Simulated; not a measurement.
## SiC (P6_3mc): V_C (site 2), q = −2

One charge state (−2) of a vacancy in SiC (P6_3mc), run in a cell of 108 host atoms with 1 C taken out.

Calculated with an electronic-structure code; plane-wave PAW DFT, r2SCAN; relaxation and single points of a defect supercell at fixed charge in a uniform background.

**1. The structure**

The cell holds 107 atoms: 54 Si and 53 C. Its edges and angles: a = 9.236 Å, b = 9.236 Å, c = 15.108 Å, α = 90.0°, β = 90.0°, γ = 120.0°. It derives from SiC (space group P6_3mc). Nearest the centre at fractional (0.667, 0.667, 0.374): Si62 at 1.88 Å, Si98 at 1.88 Å, Si50 at 1.88 Å, Si101 at 1.89 Å, C70 at 3.08 Å, C105 at 3.08 Å, C58 at 3.08 Å, C8 at 3.08 Å. The cell carries charge −2.

The host's dielectric constants go in as inputs: (7.09, 7.09, 7.35) for the electrons alone, (10.43, 10.43, 10.95) with the ions, computed on the host (DFPT, PBEsol, on the r2SCAN cell), and a cell off the functional's own equilibrium shifts the ionic part.

The cell's shortest repeat is 9.2 Å.

The run is spin-polarised, with the moment locked to 2 μB.

**2. Relaxation, r2SCAN**

Each atom starts 0.05 Å or so off its site in a random direction: a symmetric start keeps its symmetry, and would miss off-centre moves and Jahn–Teller distortions. Forces are taken at one point at (¼, ¼, ¼). The cell holds 2 electrons more than the neutral one, with a uniform background that keeps it neutral on the whole. The moment is locked at 2 μB to get this spin state; other moments, where tried, are runs of their own.

Input file qm2_M2.relax/input.yaml:

```yaml
crystal:
  lattice:
    - [3.07866498, 0.0, 0.0]
    - [-1.53933249, 2.66620208, 0.0]
    - [0.0, 0.0, 15.1078644]
  atoms:
    - { symbol: Si, position: [0.33333333, 0.66666667, 0.8329854] }
    - { symbol: Si, position: [0.66666667, 0.33333333, 0.3329854] }
    - { symbol: Si, position: [0.66666667, 0.33333333, 0.66650102] }
    - { symbol: Si, position: [0.33333333, 0.66666667, 0.16650102] }
    - { symbol: Si, position: [0.0, 0.0, 0.49972248] }
    - { symbol: Si, position: [0.0, 0.0, 0.99972248] }
    - { symbol: C, position: [0.0, 0.0, 0.87436694] }
    - { symbol: C, position: [0.0, 0.0, 0.37436694] }
    - { symbol: C, position: [0.33333333, 0.66666667, 0.70799668] }
    - { symbol: C, position: [0.66666667, 0.33333333, 0.20799668] }
    - { symbol: C, position: [0.66666667, 0.33333333, 0.54152848] }
    - { symbol: C, position: [0.33333333, 0.66666667, 0.04152848] }
  supercell: [3, 3, 1]
  defects: [{ vacancy: 103 }]
total_charge: -2
basis:
  ecutwfc: 500
  xc_grid: 2
hamiltonian:
  xc: r2scan
  pseudopotentials: { kind: paw, paw: { folder: soft_1 } }
kpoints:
  mp_grid: { grid: [1, 1, 1], shift: [0.25, 0.25, 0.25] }
magnetization:
  spin_polarized: true
  initial_magnetization: 2
  spin_locking: { lock_magnetization: hard }
scf:
  occupations: { method: fixed }
  max_iter: 80
output:
  forces: true
  charged_corrections:
    epsilon: [7.09, 7.09, 7.35]
    static_epsilon: [10.43, 10.43, 10.95]
relax:
  f_tol: 0.02
  max_steps: 80
  random_displacement: { amplitude: 0.05, seed: 7412 }
checkpoint:
  write: "../qm2_M2.relax.run"
  compress: false
  write_wavefunctions: true
  write_every: 100000
```

The run is started by

```console
dft run input.yaml --threads 8 --pin off --max-ram 15073MiB --backend cpu --events-out ev --progress --plain --runs-dir out
```

Numbers of over 12 decimals in the logs are rounded to 6 here.

Log:

```text
[... repeated set-up lines and file paths are left out, and long positions are rounded to six places ...]
Warning: This run holds its total moment fixed (magnetization.spin_locking.lock_magnetization: hard) and mixes its density by anderson or broyden (scf.mixing.algorithm, typed or taken by auto). [...]
Engine: dft, aarch64-unknown-linux-gnu
Pseudopotentials: kind: paw
Pseudopotential: Si, paw, valence charge 4, recommended cutoff 500 eV (meta_gga), soft_1/Si.paw
Pseudopotential: C, paw, valence charge 4, recommended cutoff 500 eV (meta_gga), soft_1/C.paw
Functional definition: r2SCAN
  parameter k0 = 0.174
  parameter k1 = 0.065
  parameter a1 = 4.9479
  exchange = r2scan_x(k0 = k0, k1 = k1, a1 = a1)
  correlation = r2scan_c
Crystal: 107 atoms, lattice volume = 1116.095 Å³
Basis set: ecut = 500 eV, 28399 PW (Γ), exchange–correlation on 144×144×240 points (8 copies of the dense FFT grid, shifted against one another)
Bands: 323, of which v1, the nominal top of the filled ones, is band 215 counted from 1 (214 counted from 0)
Symmetry: 1 space group operations
k-points: 1
Non-local potential: Si, projectors of the file, l = 0: 2, l = 1: 2, l = 2: 1
Non-local potential: C, projectors of the file, l = 0: 2, l = 1: 2, l = 2: 1
PAW form: soft (Blöchl's): semilocal exchange-correlation on the pseudo side does not see the compensation charge
PAW frozen core: Si, regenerated for the run's functional (the file was generated under x = pbe(κ = 0.804, μ = 0.219515), c = pbe(β = 0.066725))
PAW frozen core: C, regenerated for the run's functional (the file was generated under x = pbe(κ = 0.804, μ = 0.219515), c = pbe(β = 0.066725))
PAW one-centre angular grid: Si, 302 points (default); XC on 160 Gauss nodes
PAW one-centre angular grid: C, 302 points (default); XC on 219 of its mesh's 2255 points in the sphere
Initial density: superposition of atomic densities (chi_scale 0.1, normalization cell)
Starting moments: Σ|m| = 2 μB on 107 of 107 sites
Initial wavefunctions: pseudopotential atomic-orbital guess
Functional: x = r2scan, c = r2scan; τ floored in thin density (d = 2e-4 eV/Å³)
SCF iter   1: F=—  HF=-47920.126329 eV  |F-HF|=—  |Δ(HF+E_count)|=         —  Δρ=7.06e-2 (↑6.97e-2 ↓7.06e-2)  dr2=2.72e2  dr2_τ=7.30e0  dr2_m=6.34e-2  M=2.000 μB ∫|m|=2.001 μB  β_m=1.20  ethr=3.10e-3  ⟨swp⟩=5.0  Hψ=2217  notcnv=0  defer=206
preconditioner: auto → Resta (q_TF=auto, 2.327 Å⁻¹)  ε∞=3.8  [insulator: Δε(μ)=0.176 eV  Ē_g=13.679 eV  n_scr=244 (ndim 8)  ℏωp=23.0 eV  f_vac=0.000  ε∞_Penn≈3.8]
spin=Collinear: Resta preconditioning applied to the charge; magnetization (m = ρ↑ − ρ↓) channel mixes plain (no charge-response kernel on spin).
SCF iter   2: F=—  HF=-47867.314951 eV  |F-HF|=—  |Δ(HF+E_count)|=    5.28e1  Δρ=4.08e-2 (↑4.08e-2 ↓4.07e-2)  dr2=8.85e1  dr2_τ=3.67e-1  dr2_m=1.05e-2  M=2.000 μB ∫|m|=2.191 μB  β_m=1.20  ethr=3.10e-3  ⟨swp⟩=3.0  Hψ=1110  notcnv=0  defer=209  κ⁻¹=1.0e0(r=1)
SCF iter   3: F=—  HF=-47850.902938 eV  |F-HF|=—  |Δ(HF+E_count)|=    1.64e1  Δρ=1.56e-2 (↑1.55e-2 ↓1.56e-2)  dr2=7.55e0  dr2_τ=3.34e-2  dr2_m=2.32e-3  M=2.000 μB ∫|m|=2.540 μB  β_m=1.20  ethr=3.10e-3  ⟨swp⟩=3.0  Hψ=1107  notcnv=0  defer=208  κ⁻¹=6.3e-2(r=2)
SCF iter   4: F=—  HF=-47851.647988 eV  |F-HF|=—  |Δ(HF+E_count)|=   7.45e-1  Δρ=1.02e-2 (↑1.02e-2 ↓1.02e-2)  dr2=2.62e0  dr2_τ=1.41e-2  dr2_m=2.43e-4  M=2.000 μB ∫|m|=2.524 μB  β_m=1.20  ethr=1.75e-3  ⟨swp⟩=3.0  Hψ=927  notcnv=0  defer=210  κ⁻¹=3.7e-3(r=3)
SCF iter   5: F=—  HF=-47852.099241 eV  |F-HF|=—  |Δ(HF+E_count)|=   4.51e-1  Δρ=1.22e-3 (↑1.21e-3 ↓1.22e-3)  dr2=6.49e-2  dr2_τ=7.07e-4  dr2_m=3.90e-4  M=2.000 μB ∫|m|=2.471 μB  β_m=1.20  ethr=6.10e-4  ⟨swp⟩=3.0  Hψ=879  notcnv=0  defer=210  κ⁻¹=1.4e-4(r=4)
SCF iter   6: F=—  HF=-47852.108901 eV  |F-HF|=—  |Δ(HF+E_count)|=   9.66e-3  Δρ=6.41e-4 (↑6.41e-4 ↓6.32e-4)  dr2=1.42e-2  dr2_τ=9.74e-5  dr2_m=8.22e-5  M=2.000 μB ∫|m|=2.501 μB  β_m=1.20  ethr=1.51e-5  ⟨swp⟩=3.0  Hψ=767  notcnv=0  defer=212  κ⁻¹=4.4e-5(r=5)
SCF iter   7: F=—  HF=-47852.110584 eV  |F-HF|=—  |Δ(HF+E_count)|=   1.68e-3  Δρ=5.02e-4 (↑5.01e-4 ↓5.02e-4)  dr2=6.34e-3  dr2_τ=4.21e-5  dr2_m=3.12e-6  M=2.000 μB ∫|m|=2.500 μB  β_m=1.20  ethr=3.31e-6  ⟨swp⟩=2.5  Hψ=774  notcnv=0  defer=212  κ⁻¹=9.9e-6(r=6)
SCF iter   8: F=—  HF=-47852.111976 eV  |F-HF|=—  |Δ(HF+E_count)|=   1.39e-3  Δρ=1.41e-4 (↑1.41e-4 ↓1.40e-4)  dr2=6.32e-4  dr2_τ=3.21e-6  dr2_m=7.30e-6  M=2.000 μB ∫|m|=2.498 μB  β_m=1.20  ethr=1.48e-6  ⟨swp⟩=2.5  Hψ=925  notcnv=0  defer=212  κ⁻¹=9.4e-7(r=7)
SCF iter   9: F=—  HF=-47852.112256 eV  |F-HF|=—  |Δ(HF+E_count)|=   2.81e-4  Δρ=5.07e-5 (↑5.04e-5 ↓5.07e-5)  dr2=9.81e-5  dr2_τ=7.19e-7  dr2_m=1.30e-6  M=2.000 μB ∫|m|=2.497 μB  β_m=1.20  ethr=1.47e-7  ⟨swp⟩=2.0  Hψ=752  notcnv=0  defer=212  κ⁻¹=5.2e-7(r=8)
SCF iter  10: F=—  HF=-47852.112289 eV  |F-HF|=—  |Δ(HF+E_count)|=   3.28e-5  Δρ=1.86e-5 (↑1.82e-5 ↓1.86e-5)  dr2=1.18e-5  dr2_τ=6.26e-8  dr2_m=2.04e-7  M=2.000 μB ∫|m|=2.496 μB  β_m=1.20  ethr=2.28e-8  ⟨swp⟩=2.5  Hψ=767  notcnv=0  defer=212  κ⁻¹=1.7e-7(r=8)
SCF iter  11: F=-47852.112284 eV  HF=-47852.112286 eV  |F-HF|=1.82e-6  |Δ(HF+E_count)|=   2.92e-6  Δρ=1.09e-5 (↑1.09e-5 ↓1.05e-5)  dr2=3.34e-6  dr2_τ=2.32e-8  dr2_m=2.03e-8  M=2.000 μB ∫|m|=2.496 μB  ethr=2.33e-9  ⟨swp⟩=4.0  Hψ=1508  notcnv=0
SCF 1 converged in 11 iterations: F = -47852.112284 eV  dr2 = 3.34e-6
  greatest PAW one-centre occupation: 0.671 electrons in one spin orbital (limit 2), on the C atom at site 79 (counted from 0), in its partial waves of l = 0
relax step   1: F+E_penalty+E_count = -47852.11228439 eV  Δ(F+E_penalty+E_count) = +0.000e0 eV  max|allowed force component| = 2.217e0 eV/Å  Δτ_max = 0.0000 Å  (11 SCF iters, dr2 threshold 1.00e-5 eV, accepted)
[... the SCF cycles and remarks between the steps are left out from here to the last step ...]
relax step   2: F+E_penalty+E_count = -47855.07585812 eV  Δ(F+E_penalty+E_count) = -2.964e0 eV  max|allowed force component| = 1.345e0 eV/Å  Δτ_max = 0.1209 Å  (8 SCF iters, dr2 threshold 1.00e-4 eV, accepted)
relax step   3: F+E_penalty+E_count = -47856.29139096 eV  Δ(F+E_penalty+E_count) = -1.216e0 eV  max|allowed force component| = 3.613e-1 eV/Å  Δτ_max = 0.1017 Å  (8 SCF iters, dr2 threshold 1.00e-4 eV, accepted)
relax step   4: F+E_penalty+E_count = -47856.38107286 eV  Δ(F+E_penalty+E_count) = -8.968e-2 eV  max|allowed force component| = 3.387e-1 eV/Å  Δτ_max = 0.0473 Å  (8 SCF iters, dr2 threshold 9.42e-6 eV, accepted)
[...]
SCF iter   2: F=—  HF=-47856.416498 eV  |F-HF|=—  |Δ(HF+E_count)|=   4.32e-4  Δρ=3.08e-5 (↑2.88e-5 ↓3.08e-5)  dr2=3.82e-5  dr2_τ=4.43e-8  dr2_m=1.65e-7  M=2.000 μB ∫|m|=2.202 μB  β_m=1.20  ethr=1.64e-8  ⟨swp⟩=2.0  Hψ=983  notcnv=0  defer=207  κ⁻¹=1.0e0(r=1)
SCF iter   3: F=—  HF=-47856.416494 eV  |F-HF|=—  |Δ(HF+E_count)|=   3.84e-6  Δρ=1.54e-5 (↑1.47e-5 ↓1.54e-5)  dr2=8.81e-6  dr2_τ=1.65e-8  dr2_m=3.12e-8  M=2.000 μB ∫|m|=2.202 μB  β_m=1.20  ethr=8.89e-9  ⟨swp⟩=2.0  Hψ=764  notcnv=0  defer=207  κ⁻¹=2.6e-1(r=2)
SCF iter   4: F=—  HF=-47856.416494 eV  |F-HF|=—  |Δ(HF+E_count)|=   2.58e-7  Δρ=5.90e-6 (↑5.90e-6 ↓5.36e-6)  dr2=1.31e-6  dr2_τ=3.18e-9  dr2_m=2.42e-8  M=2.000 μB ∫|m|=2.202 μB  β_m=1.20  ethr=2.05e-9  ⟨swp⟩=2.5  Hψ=775  notcnv=0  defer=207  κ⁻¹=1.5e-2(r=3)
SCF iter   5: F=—  HF=-47856.416495 eV  |F-HF|=—  |Δ(HF+E_count)|=   2.62e-7  Δρ=2.12e-6 (↑2.00e-6 ↓2.12e-6)  dr2=1.42e-7  dr2_τ=5.06e-10  dr2_m=5.73e-9  M=2.000 μB ∫|m|=2.202 μB  β_m=1.20  ethr=3.05e-10  ⟨swp⟩=3.0  Hψ=864  notcnv=0  defer=207  κ⁻¹=2.3e-3(r=4)
SCF iter   6: F=—  HF=-47856.416495 eV  |F-HF|=—  |Δ(HF+E_count)|=   6.97e-8  Δρ=1.10e-6 (↑1.00e-6 ↓1.10e-6)  dr2=3.63e-8  dr2_τ=1.38e-10  dr2_m=9.75e-10  M=2.000 μB ∫|m|=2.202 μB  β_m=1.20  ethr=2.33e-11  ⟨swp⟩=4.0  Hψ=1821  notcnv=0  κ⁻¹=9.7e-4(r=5)
SCF iter   7: F=-47856.416495 eV  HF=-47856.416495 eV  |F-HF|=2.04e-9  |Δ(HF+E_count)|=   1.62e-8  Δρ=5.18e-7 (↑5.18e-7 ↓5.15e-7)  dr2=9.20e-9  dr2_τ=3.44e-11  dr2_m=1.33e-10  M=2.000 μB ∫|m|=2.202 μB  ethr=8.43e-12  ⟨swp⟩=4.0  Hψ=1410  notcnv=0
SCF 8 converged in 7 iterations: F = -47856.416495 eV  dr2 = 9.20e-9
relax step   8: F+E_penalty+E_count = -47856.41649478 eV  Δ(F+E_penalty+E_count) = -9.616e-5 eV  max|allowed force component| = 7.407e-3 eV/Å  Δτ_max = 0.0027 Å  (7 SCF iters, accepted)
NSCF: frozen V_eff on 1 k-points
the band table was solved once a step of the walk had ended and its energy, with any forces and stress, was formed, with the checks that follow a solve (3514 applications of the Hamiltonian). They found nothing against the state; [...]
iter 1 solved again at ethr=2.14e-12 eV; its pass at ethr=3.10e-3 eV (dr2=9.20e-9 eV) is discarded
SCF iter   1: F=—  HF=-47856.416495 eV  |F-HF|=—  |Δ(HF+E_count)|=         —  Δρ=5.18e-7 (↑5.18e-7 ↓5.15e-7)  dr2=9.19e-9  dr2_τ=3.45e-11  dr2_m=1.33e-10  M=2.000 μB ∫|m|=2.202 μB  β_m=1.20  ethr=2.14e-12  ⟨swp⟩=2.0  Hψ=2196  notcnv=0
SCF iter   2: F=-47856.416495 eV  HF=-47856.416495 eV  |F-HF|=1.55e-9  |Δ(HF+E_count)|=   2.12e-9  Δρ=3.79e-7 (↑3.79e-7 ↓3.79e-7)  dr2=4.83e-9  dr2_τ=1.80e-11  dr2_m=1.29e-11  M=2.000 μB ∫|m|=2.202 μB  ethr=2.14e-12  ⟨swp⟩=3.0  Hψ=1077  notcnv=0
SCF 9 converged in 2 iterations: F = -47856.416495 eV  dr2 = 4.83e-9
NSCF: frozen V_eff on 1 k-points
the band table was solved once a step of the walk had ended and its energy, with any forces and stress, was formed, with the checks that follow a solve (2091 applications of the Hamiltonian). They found nothing against the state; [...]
SCF converged after 2 iterations
Stability not checked: this state was not tested for a lower state beside it, because the mixer in use, unlike msr1, does not test its closes by its own steps (another_mixer; see scf.mixing.algorithm and scf.lower_state_search)
Magnetization: 2.0000 μB (216.0000 up, 214.0000 down)
Absolute magnetization: 2.2072 μB (∫|ρ↑−ρ↓|, with the PAW one-centre terms)
Spin contamination: 0.0181 ħ² per cell (⟨S²⟩ above its minimum at these occupations)
Per-site moments (μB) at R_I (Å): [(4.790320088186414e-5, 0.776392), (0.00799638, 0.771133), (3.756383761658217e-5, 0.773349), [... 104 left out ...]
Free energy (F): -47856.416495 eV
Harris-Foulkes:  -47856.416495 eV  (|F-HF|=1.55e-9)
Internal energy: -47856.416495 eV  (E = F + TS)
E sigma→0 (E₀):  -47856.416495 eV
Fermi energy:    11.317680 (↑ 11.317680, ↓ 10.970767) eV
--- Per-component energies (eV) ---
  E_band       = 1351.917910
  E_kinetic    = 7141.662662
  E_local      = -5119.503285  (includes V_loc(G=0)·N_el)
  E_nonlocal   = 2362.755004
  E_hartree    = 1745.823285
  E_xc         = -5447.597703
  E_vxc        = -6322.018386  (∫ρ·V_xc dr)
  E_paw        = -33372.918050  (= ΣΔE_a)
  E_vpaw       = -496.934277  (= ΣTr[D̂ρ^β])
  E_aug_tail   = 0.000804  (compensation charges beyond the density's cutoff)
  E_vtau       = 294.308705  (kinetic-family band-sum trace: ∫τ·v_τ [+ j·A + Jᵃ·Aᵃ] dr)
  E_ewald      = -15161.198809
  E_core_change = -5.440403  (= ΣΔE_core)
  E_smearing   = -0.000000  (= −TS)
  E_closure    = 0.000000  (closes the sum)
  E_deformation_potential = -35.943400  (in the stress; not in F)
  Σ components = -47856.416495   (vs F -47856.416495, Δ=0.00e0)
--- Forces (eV/Å), atoms counted from 1 ---
  atom   1  Si     0.00050168    -0.00077144    -0.00134921
  atom   2  Si    -0.00091081    -0.00268777    -0.00177236
  [... 5 atoms left out ...]
  atom   8  C      0.00088866     0.00071895    -0.00177576
  [... 41 atoms left out ...]
  atom  50  Si     0.00162952    -0.00741830    -0.00651847
  [... 7 atoms left out ...]
  atom  58  C     -0.00014560     0.00186329     0.00652517
  [... 3 atoms left out ...]
  atom  62  Si     0.00321351     0.00049716     0.00148916
  [... 5 atoms left out ...]
  atom  68  C     -0.00092743    -0.00128672    -0.00027095
  [... 1 atom left out ...]
  atom  70  C     -0.00011565     0.00015480     0.00026291
  [... 9 atoms left out ...]
  atom  80  C     -0.00068485     0.00256610    -0.00032017
  [... 17 atoms left out ...]
  atom  98  Si    -0.00361736    -0.00095553    -0.00190796
  [... 2 atoms left out ...]
  atom 101  Si     0.00054931     0.00015532    -0.00365427
  [... 3 atoms left out ...]
  atom 105  C      0.00094171    -0.00076653    -0.00224119
  [... 2 atoms left out ...]
  max |Σ_I F_I| component: 5.55e-2 eV/Å
--- Charged-cell corrections in eV (Makov–Payne, q = -2.000 e, ε = [10.430, 10.430, 10.950]) ---
  F (periodic)     = -47856.416495  (uncorrected; the corrections below are reported, never added to it)
  E_corr1          = +0.666091  (monopole, q²α_M/2ε̄L, of the cell on which ε is isotropic)
  F Makov-Payne    = -47855.750404  (F + E_corr1; no measured alignment; for a localised charge, not one spread in a band: unchecked)
  no potential alignment in this run, which stands beside a crystal: run the host's input off dft write-host-input, and read the two finished runs by dft place-levels (neither reads a slab, a wire or a sheet, whose cell leaves a vacuum)
--- Band table (eV) ---
  k-point 0 ↑: bands = ["-6.5965", "-6.2015", "-6.1202", "-6.0900", [... 315 left out ...] "17.9758", "18.0110", "18.0663", "18.0983"]
  k-point 0 ↓: bands = ["-6.5902", "-6.1891", "-6.1148", "-6.0806", [... 315 left out ...] "17.9920", "18.0425", "18.0994", "18.1301"]
--- Relaxed structure (8 steps of the walk, 8 accepted, 0 SCFs on fresh bases) ---
  F+E_penalty+E_count = -47856.41649478 eV   max|allowed force component| = 7.407e-3 eV/Å
  atoms:
    - { symbol: Si, position: [0.111850, 0.221036, 0.833020] }
    - { symbol: Si, position: [0.222856, 0.113262, 0.334361] }
    [... 5 atoms left out ...]
    - { symbol: C, position: [0.001650, 0.003638, 0.374300] }
    [... 41 atoms left out ...]
    - { symbol: Si, position: [0.566589, 0.469192, 0.342146] }
    [... 7 atoms left out ...]
    - { symbol: C, position: [0.557755, 0.448971, 0.210305] }
    [... 3 atoms left out ...]
    - { symbol: Si, position: [0.576381, 0.775217, 0.332958] }
    [... 5 atoms left out ...]
    - { symbol: C, position: [0.337910, 0.669862, 0.374066] }
    [... 1 atom left out ...]
    - { symbol: C, position: [0.557053, 0.780981, 0.206002] }
    [... 9 atoms left out ...]
    - { symbol: C, position: [0.667631, 0.002992, 0.374621] }
    [... 17 atoms left out ...]
    - { symbol: Si, position: [0.867632, 0.777014, 0.331901] }
    [... 2 atoms left out ...]
    - { symbol: Si, position: [0.658109, 0.652614, 0.491424] }
    [... 3 atoms left out ...]
    - { symbol: C, position: [0.892257, 0.781791, 0.205257] }
    [... 2 atoms left out ...]
```

The job ended after 9.5 min (8 threads of Arm Neoverse N1, shared host; peak memory 5.3 GiB).

The steps of the relaxation:

```csv
step,energy less that of the first step (eV),largest force component (eV/Å)
1,0.0000,2.2165
2,-2.9636,1.3452
3,-4.1791,0.3613
4,-4.2688,0.3387
5,-4.2941,0.1292
6,-4.3028,0.0608
7,-4.3041,0.0225
8,-4.3042,0.0074
```

The atoms that moved most (Å, from the sites as typed, ahead of the random displacement, the mean shift of all atoms taken out):

```csv
atom,dx,dy,dz,length
Si50,-0.016,0.199,0.133,0.240
Si62,0.200,-0.019,-0.006,0.201
Si98,-0.197,-0.005,-0.022,0.198
Si101,-0.018,-0.111,-0.131,0.173
C59,-0.007,-0.065,0.055,0.085
C105,0.009,0.034,-0.047,0.058
Si40,-0.001,0.040,0.038,0.056
C32,-0.042,0.030,-0.011,0.053
```

The largest force component ends at 0.0074 eV/Å, within the tolerance of 0.02 eV/Å. The energy fell by 4.30 eV, counted from the randomly displaced start.

Neighbours of the ideal centre at the end:

```csv
atom,distance (Å)
Si50,1.653
Si62,1.711
Si98,1.733
Si101,1.772
C58,3.029
C32,3.041
C68,3.051
C106,3.058
C92,3.063
C71,3.069
C56,3.075
C80,3.102
C8,3.103
C70,3.111
```

(Continued in part 2 of 2.)

[Logs are printed without paths, hosts, clocks, repeated set-up lines and the standing remarks that a program may print on its own settings, such as how far it seeks lower states.]

[Hosts, paths, dates, database ids (printed as entryN), source tags and the programs' standing remarks are cut or masked in the printed files.]

[A defect's name tells the site on which it was built; relaxed atoms can leave that site.]

[For some hosts the program warned that the k-mesh of the response run may be too coarse for force constants and the static dielectric constant; such warnings are not shown here.]
